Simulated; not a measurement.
# CeSi2Mo2C (P4/mmm): electron–phonon coupling and resistivity

Wanted: the electron–phonon coupling λ, α²F(ω) and the phonon-limited resistivity of CeSi2Mo2C (P4/mmm), on meshes from cheap to dear.

Program: an electronic-structure code. Level of theory: DFT PBEsol, scalar-relativistic, plane waves, PAW, the trivalent lanthanide norm-conserving with 4f in the core; PAW set nc+soft_1. Results are calculated unless marked as measured.

**What experiment says.**

For CeMo2Si2C (arc-melted annealed polycrystal), “Valence Fluctuation in CeMo2Si2C” (2013, arxiv:1303.2801) gives, by relaxation calorimetry: Sommerfeld coefficient γ (electronic specific heat coefficient from C = gamma T + beta T^3 …) 23.4 mJ/(mol K²).

Most raw output is cut from this account.

## 1. Starting point

Symmetry: P4/mmm, No. 123, tetragonal system. The conventional cell has a = 4.218 Å, b = 4.218 Å, c = 5.363 Å, α = 90.00°, β = 90.00°, γ = 90.00°. Nearest to Ce lie 2 C at 2.68 Å and 8 Si at 3.21 Å. Nearest to Si lie 2 Si at 2.37 to 2.99 Å and 4 Mo at 2.59 Å and 4 Ce at 3.21 Å. Mo has 2 C at 2.11 Å and 4 Si at 2.59 Å nearest. C has 4 Mo at 2.11 Å and 2 Ce at 2.68 Å nearest. Farther neighbours are not listed.

## 2. Relaxing cell and atoms

Lattice constant and positions set the bands and the force constants, so the cell is relaxed first.

Contents of input.yaml:

```yaml
crystal:
  lattice:
    - [4.217555545, 0.0, 0.0]
    - [0.0, 4.217555545, 0.0]
    - [0.0, 0.0, 5.36309027]
  atoms:
    - { symbol: Ce, position: [0.0, 0.0, 0.5] }
    - { symbol: Si, position: [0.5, 0.5, 0.72117256] }
    - { symbol: Si, position: [0.5, 0.5, 0.27882744] }
    - { symbol: Mo, position: [0.5, 0.0, 0.0] }
    - { symbol: Mo, position: [0.0, 0.5, 0.0] }
    - { symbol: C, position: [0.0, 0.0, 0.0] }
kpoints:
  mp_grid: { grid: [6, 6, 6] }
hamiltonian:
  xc: pbesol
  pseudopotentials:
    kind: paw
    paw:
      Ce: "pseudopotentials/pbe/nc/lanthanide_3plus/Ce.nc.paw"
      folder: soft_1
    xc_functional: pbe
scf:
  occupations: { method: gaussian, width: 0.1 }
output:
  forces: true
  stress: true
  eigenvalues: true
relax:
  adjacent_minimum: "off"
  f_tol: 0.005
  max_steps: 80
  cell: { stress_tol: 0.05 }
```

Command:

```console
dft run input.yaml --threads 8 --pin off --max-ram 20480MiB --backend cpu --events-out ev --progress --plain --runs-dir out
```

It took 19 s on 8 threads of Intel Xeon at 2.70GHz, shared host; peak memory 0.76 GiB.

The files freeze the 4f shell of Ce into the core, so its moment is left out.

Step by step:

```csv
step,energy less that of the first step (eV),largest force component (eV/Å),pressure (GPa),volume (Å³)
1,0.0000,0.3250,0.34,95.40
2,-0.0213,0.2144,-0.41,96.16
3,-0.0279,0.1318,-0.13,95.93
4,-0.0290,0.0048,0.10,95.87
5,-0.0290,0.0001,0.00,95.92
6*,-0.0290,0.0001,0.00,95.92
```

Relaxation steps marked * repeat the geometry before them on a plane-wave basis chosen anew for their cell, so energy and pressure can jump there.

The run keeps the 16 symmetry operations that it works with, so distortions that break them were not tested.

| conventional cell, symmetrised | before | after | change |
| --- | --- | --- | --- |
| a (Å) | 4.218 | 4.195 | -0.5 % |
| b (Å) | 4.218 | 4.195 | -0.5 % |
| c (Å) | 5.363 | 5.450 | +1.6 % |
| volume (Å³/atom) | 15.90 | 15.99 | +0.6 % |

The atoms that moved most (Å, as changes of fractional coordinates times the final cell):

```
atom     dx     dy      dz  length
 Si2  0.000  0.000   0.012   0.012
 Si3  0.000  0.000  -0.012   0.012
```

This step gave:

```
pressure          : -0.001898 GPa
volume per atom   : 15.99 Å³/atom
metallic on mesh  : yes
gap on the k-mesh : 0 eV
```

The largest force is now 8.1e-5 eV/Å and the largest stress component 0.0022 GPa.

## 3. Tight relaxation

No force is left; the cell is relaxed once more with another smearing and tight thresholds.

input.yaml, the sections that differ from step 2:

```yaml
crystal:
  lattice:
    - [4.1951312804, 0.0, 0.0]
    - [0.0, 4.1951312804, 0.0]
    - [0.0, 0.0, 5.4504111041]
  atoms:
    - { symbol: Ce, position: [0.0, 0.0, 0.5] }
    - { symbol: Si, position: [0.5, 0.5, 0.7234088869] }
    - { symbol: Si, position: [0.5, 0.5, 0.2765911131] }
    - { symbol: Mo, position: [0.5, 0.0, 0.0] }
    - { symbol: Mo, position: [0.0, 0.5, 0.0] }
    - { symbol: C, position: [0.0, 0.0, 0.0] }
scf:
  occupations: { method: methfessel_paxton, width: 0.2 }
relax:
  adjacent_minimum: "off"
  f_tol: 0.001
  max_steps: 60
  cell: { stress_tol: 0.01 }
# kpoints, hamiltonian, output: as in step 2
```

Run time: 14 s. Hardware: 8 threads; peak memory 0.76 GiB.

Little changed from the start: no atom moved by 0.005 Å and no cell edge by 0.1 %.

This step gave:

| Property | Result |
| --- | --- |
| pressure | 4.32e-4 GPa |

The largest force is now 2.7e-5 eV/Å and the largest stress component 7.9e-4 GPa, small enough for phonons.

## 4. Electron–phonon run: q 2×2×2, k 4×4×4, scattering 8×8×8

A first run on coarse meshes.

Contents of input.yaml:

```yaml
crystal:
  lattice:
    - [4.1953223015, 0.0, 0.0]
    - [0.0, 4.1953223015, 0.0]
    - [0.0, 0.0, 5.449335723]
  atoms:
    - { symbol: Ce, position: [0.0, 0.0, 0.5] }
    - { symbol: Si, position: [0.5, 0.5, 0.7235482782] }
    - { symbol: Si, position: [0.5, 0.5, 0.2764517218] }
    - { symbol: Mo, position: [0.5, 0.0, 0.0] }
    - { symbol: Mo, position: [0.0, 0.5, 0.0] }
    - { symbol: C, position: [0.0, 0.0, 0.0] }
kpoints:
  mp_grid: { grid: [4, 4, 4] }
hamiltonian:
  xc: pbesol
  pseudopotentials:
    kind: paw
    paw:
      Ce: "pseudopotentials/pbe/nc/lanthanide_3plus/Ce.nc.paw"
      folder: soft_1
    xc_functional: pbe
scf:
  occupations: { method: methfessel_paxton, width: 0.2 }
output:
  eigenvalues: true
phonons:
  method: dfpt
  qmesh: [2, 2, 2]
  temperatures: { t_max: 1000, t_step: 50 }
  qpath:
    path:
      - [[0.0, 0.0, 0.0], [0.0, 0.5, 0.0], [0.5, 0.5, 0.0], [0.0, 0.0, 0.0], [0.0, 0.0, 0.5], [0.0, 0.5, 0.5], [0.5, 0.5, 0.5], [0.0, 0.0, 0.5]]
      - [[0.0, 0.5, 0.0], [0.0, 0.5, 0.5]]
      - [[0.5, 0.5, 0.0], [0.5, 0.5, 0.5]]
    npoints: 10
  electrical_resistivity:
    mesh: [8, 8, 8]
    temperatures: [20.0, 50.0, 80.0, 100.0, 150.0, 200.0, 273.0, 300.0, 400.0, 500.0, 600.0, 800.0]
  superconductivity: { mesh: [8, 8, 8], eliashberg_equations: false }
  electron_occupations: "off"
```

It took 5.1 min on 8 threads; peak memory 2.1 GiB.

This step gave:

| Item | Value |
| --- | --- |
| zero point energy | 0.3059 eV/cell |
| share of imaginary modes in the plain interpolation between solved wavevectors | 0 |
| highest frequency, solved or plainly interpolated | 732.0 cm⁻¹ |
| Debye temperature (second moment) | 589 K |
| resistivity at 300 K | 38.15 μΩ cm, mean of the axes |
| coupling constant λ | 0.5336 |
| density of states at the Fermi level | 1.451 states/eV a spin and cell |
| log mean phonon energy ħω_log | 25.55 meV |
| transport coupling constant λ_tr | 0.5275, 0.5275, 0.5395 (xx, yy, zz) |
| Drude plasma energy | 3.68, 3.68, 3.847 eV (xx, yy, zz) |
| resistivity times mean free path | 16.64, 16.64, 15.31 × 10⁻¹⁶ Ω m² (xx, yy, zz) |
| second-moment phonon energy ħω₂ | 34.87 meV |

Phonon-limited, linearised Boltzmann equation on a 8x8x8 mesh. Table of resistivity by temperature; values in μΩ cm:

| temperature (K) | along x | along z |
| --- | --- | --- |
| 20 | 0.00906 | 0.00982 |
| 50 | 0.958 | 0.927 |
| 80 | 3.98 | 3.79 |
| 100 | 6.65 | 6.35 |
| 150 | 14.2 | 13.7 |
| 200 | 22.2 | 21.6 |
| 273 | 34.1 | 33.2 |
| 300 | 38.5 | 37.5 |
| 400 | 54.8 | 53.3 |
| 500 | 71.0 | 69.0 |
| 600 | 87.3 | 84.6 |
| 800 | 120 | 116 |

By its own test the run is not converged in the mesh. λ = 0.534 and 38.1 μΩ cm at 300 K. The run's own test puts 14 % between its two finest meshes on the component of the resistivity at 300 K that moves most, so it is not converged.

## 5. Coupling and resistivity: q 2×2×2, k 6×6×4, scattering 8×8×8

The next rung changes the k mesh of the density and its response; the phonon self-energy between the q points, now taken in.

input.yaml, as its differences from that of step 4:

```diff
@@ -13,3 +13,3 @@
 kpoints:
-  mp_grid: { grid: [4, 4, 4] }
+  mp_grid: { grid: [6, 6, 4] }
 hamiltonian:
@@ -39,3 +39,2 @@
     temperatures: [20.0, 50.0, 80.0, 100.0, 150.0, 200.0, 273.0, 300.0, 400.0, 500.0, 600.0, 800.0]
-  superconductivity: { mesh: [8, 8, 8], eliashberg_equations: false }
-  electron_occupations: "off"
+  superconductivity: { mesh: [8, 8, 8] }
```

It took 11 min on 8 threads; peak memory 5.2 GiB; 76 min of CPU time.

Numbers from this step:

- zero point energy: 0.3042 eV/cell
- highest frequency, solved or plainly interpolated: 724.8 cm⁻¹
- Debye temperature (second moment): 585 K
- resistivity at 300 K: 43.09 μΩ cm, mean of the axes
- coupling constant λ: 0.5862
- density of states at the Fermi level: 1.447 states/eV a spin and cell
- log mean phonon energy ħω_log: 23.99 meV
- transport coupling constant λ_tr: 0.5959, 0.5959, 0.5837 (xx, yy, zz)
- Drude plasma energy: 3.713, 3.713, 3.753 eV (xx, yy, zz)
- resistivity times mean free path: 16.32, 16.32, 15.8 × 10⁻¹⁶ Ω m² (xx, yy, zz)
- second-moment phonon energy ħω₂: 33.24 meV

Some states were left unconverged by the eigensolver. By its own test the run is not converged in the mesh. λ = 0.586 and 43.1 μΩ cm at 300 K, against 0.534 and 38.1 in the run with q 2×2×2, k 4×4×4, scattering 8×8×8 (+9.9 % and +12.9 %). N(E_F) moves by -0.3 % and the coupling-weighted phonon energy by -4.7 %; λ goes as N/ω², which would give +9.7 % if the matrix elements stayed. The run's own test puts 16 % between its two finest meshes on the component of the resistivity at 300 K that moves most, more than that change; on the next coarser mesh the mean ρ changes by +9.8 % between the two runs, against +12.9 % on the finest.

## 6. Electron–phonon run: scattering mesh 12×12×12

The next rung changes the scattering mesh, which samples the Fermi surface.

input.yaml, as its differences from that of step 5:

```diff
@@ -37,4 +37,4 @@
   electrical_resistivity:
-    mesh: [8, 8, 8]
+    mesh: [12, 12, 12]
     temperatures: [20.0, 50.0, 80.0, 100.0, 150.0, 200.0, 273.0, 300.0, 400.0, 500.0, 600.0, 800.0]
-  superconductivity: { mesh: [8, 8, 8] }
+  superconductivity: { mesh: [12, 12, 12] }
```

The job ended after 12 min (8 threads; peak memory 5.2 GiB; 79 min of CPU time).

Numbers from this step:

* resistivity at 300 K: 45.63 μΩ cm, mean of the axes
* coupling constant λ: 0.6411
* density of states at the Fermi level: 1.464 states/eV a spin and cell
* log mean phonon energy ħω_log: 24.47 meV
* transport coupling constant λ_tr: 0.6358, 0.6358, 0.6338 (xx, yy, zz)
* Drude plasma energy: 3.816, 3.816, 3.552 eV (xx, yy, zz)
* resistivity times mean free path: 15.14, 15.14, 16.76 × 10⁻¹⁶ Ω m² (xx, yy, zz)
* second-moment phonon energy ħω₂: 34.03 meV

Solved on the 2×2×2 mesh alone; all other wavevectors are interpolated. The phonon branches at the labelled points (cm⁻¹):

```csv
point,branch 1,branch 2,branch 3,branch 4,branch 15,branch 16,branch 17,branch 18
Γ,0,0,0,127,308,397,553,553
halfway,70,76,102,135,354,376,556,627
X,104,105,114,147,358,401,560,695
halfway,111,114,114,154,363,407,647,710
M,118,118,124,145,365,414,725,725
halfway,93,95,113,151,369,379,636,638
Γ,0,0,0,127,308,397,553,553
halfway,55,55,91,120,304,381,555,555
Z,95,95,99,99,298,358,557,557
halfway,101,103,122,124,356,366,568,636
R,105,111,128,137,371,422,579,710
halfway,106,109,129,137,368,418,650,713
A,108,108,131,138,365,414,717,717
halfway,104,105,127,146,366,388,643,644
Z,95,95,99,99,298,358,557,557
jump to X,104,105,114,147,358,401,560,695
halfway,105,111,113,156,364,411,570,702
R,105,111,128,137,371,422,579,710
jump to M,118,118,124,145,365,414,725,725
halfway,113,113,128,142,366,414,721,721
A,108,108,131,138,365,414,717,717
```

Some states were left unconverged by the eigensolver. By its own test the run is not converged in the mesh. λ = 0.641 and 45.6 μΩ cm at 300 K, against 0.586 and 43.1 in the run with q 2×2×2, k 6×6×4, scattering 8×8×8 (+9.4 % and +5.9 %). N(E_F) moves by +1.2 % and the coupling-weighted phonon energy by +2.4 %; λ goes as N/ω², which would give -3.5 % if the matrix elements stayed. The run's own test puts 21 % between its two finest meshes on the component of the resistivity at 300 K that moves most, more than that change.

## 7. All levels side by side

Times are for 8 threads of Intel Xeon at 2.70GHz, shared host. Results by setting:

```
no.                                    run  resistivity at 300 K (μΩ cm, mean of the axes)  coupling constant λ  log mean phonon energy ħω_log (meV)     time  memory (GiB)
  1     q 2×2×2, k 4×4×4, scattering 8×8×8                                           38.15               0.5336                                25.55  5.1 min           2.1
  2     q 2×2×2, k 6×6×4, scattering 8×8×8                                           43.09               0.5862                                23.99   11 min           5.2
  3  q 2×2×2, k 6×6×4, scattering 12×12×12                                           45.63               0.6411                                24.47   12 min           5.2
```

[end of part 1 of 2]

[Logs are printed without paths, hosts, clocks, repeated set-up lines and the standing remarks that a program may print on its own settings, such as how far it seeks lower states.]

[Hosts, paths, dates, database ids (printed as entryN), source tags and the programs' standing remarks are cut or masked in the printed files.]
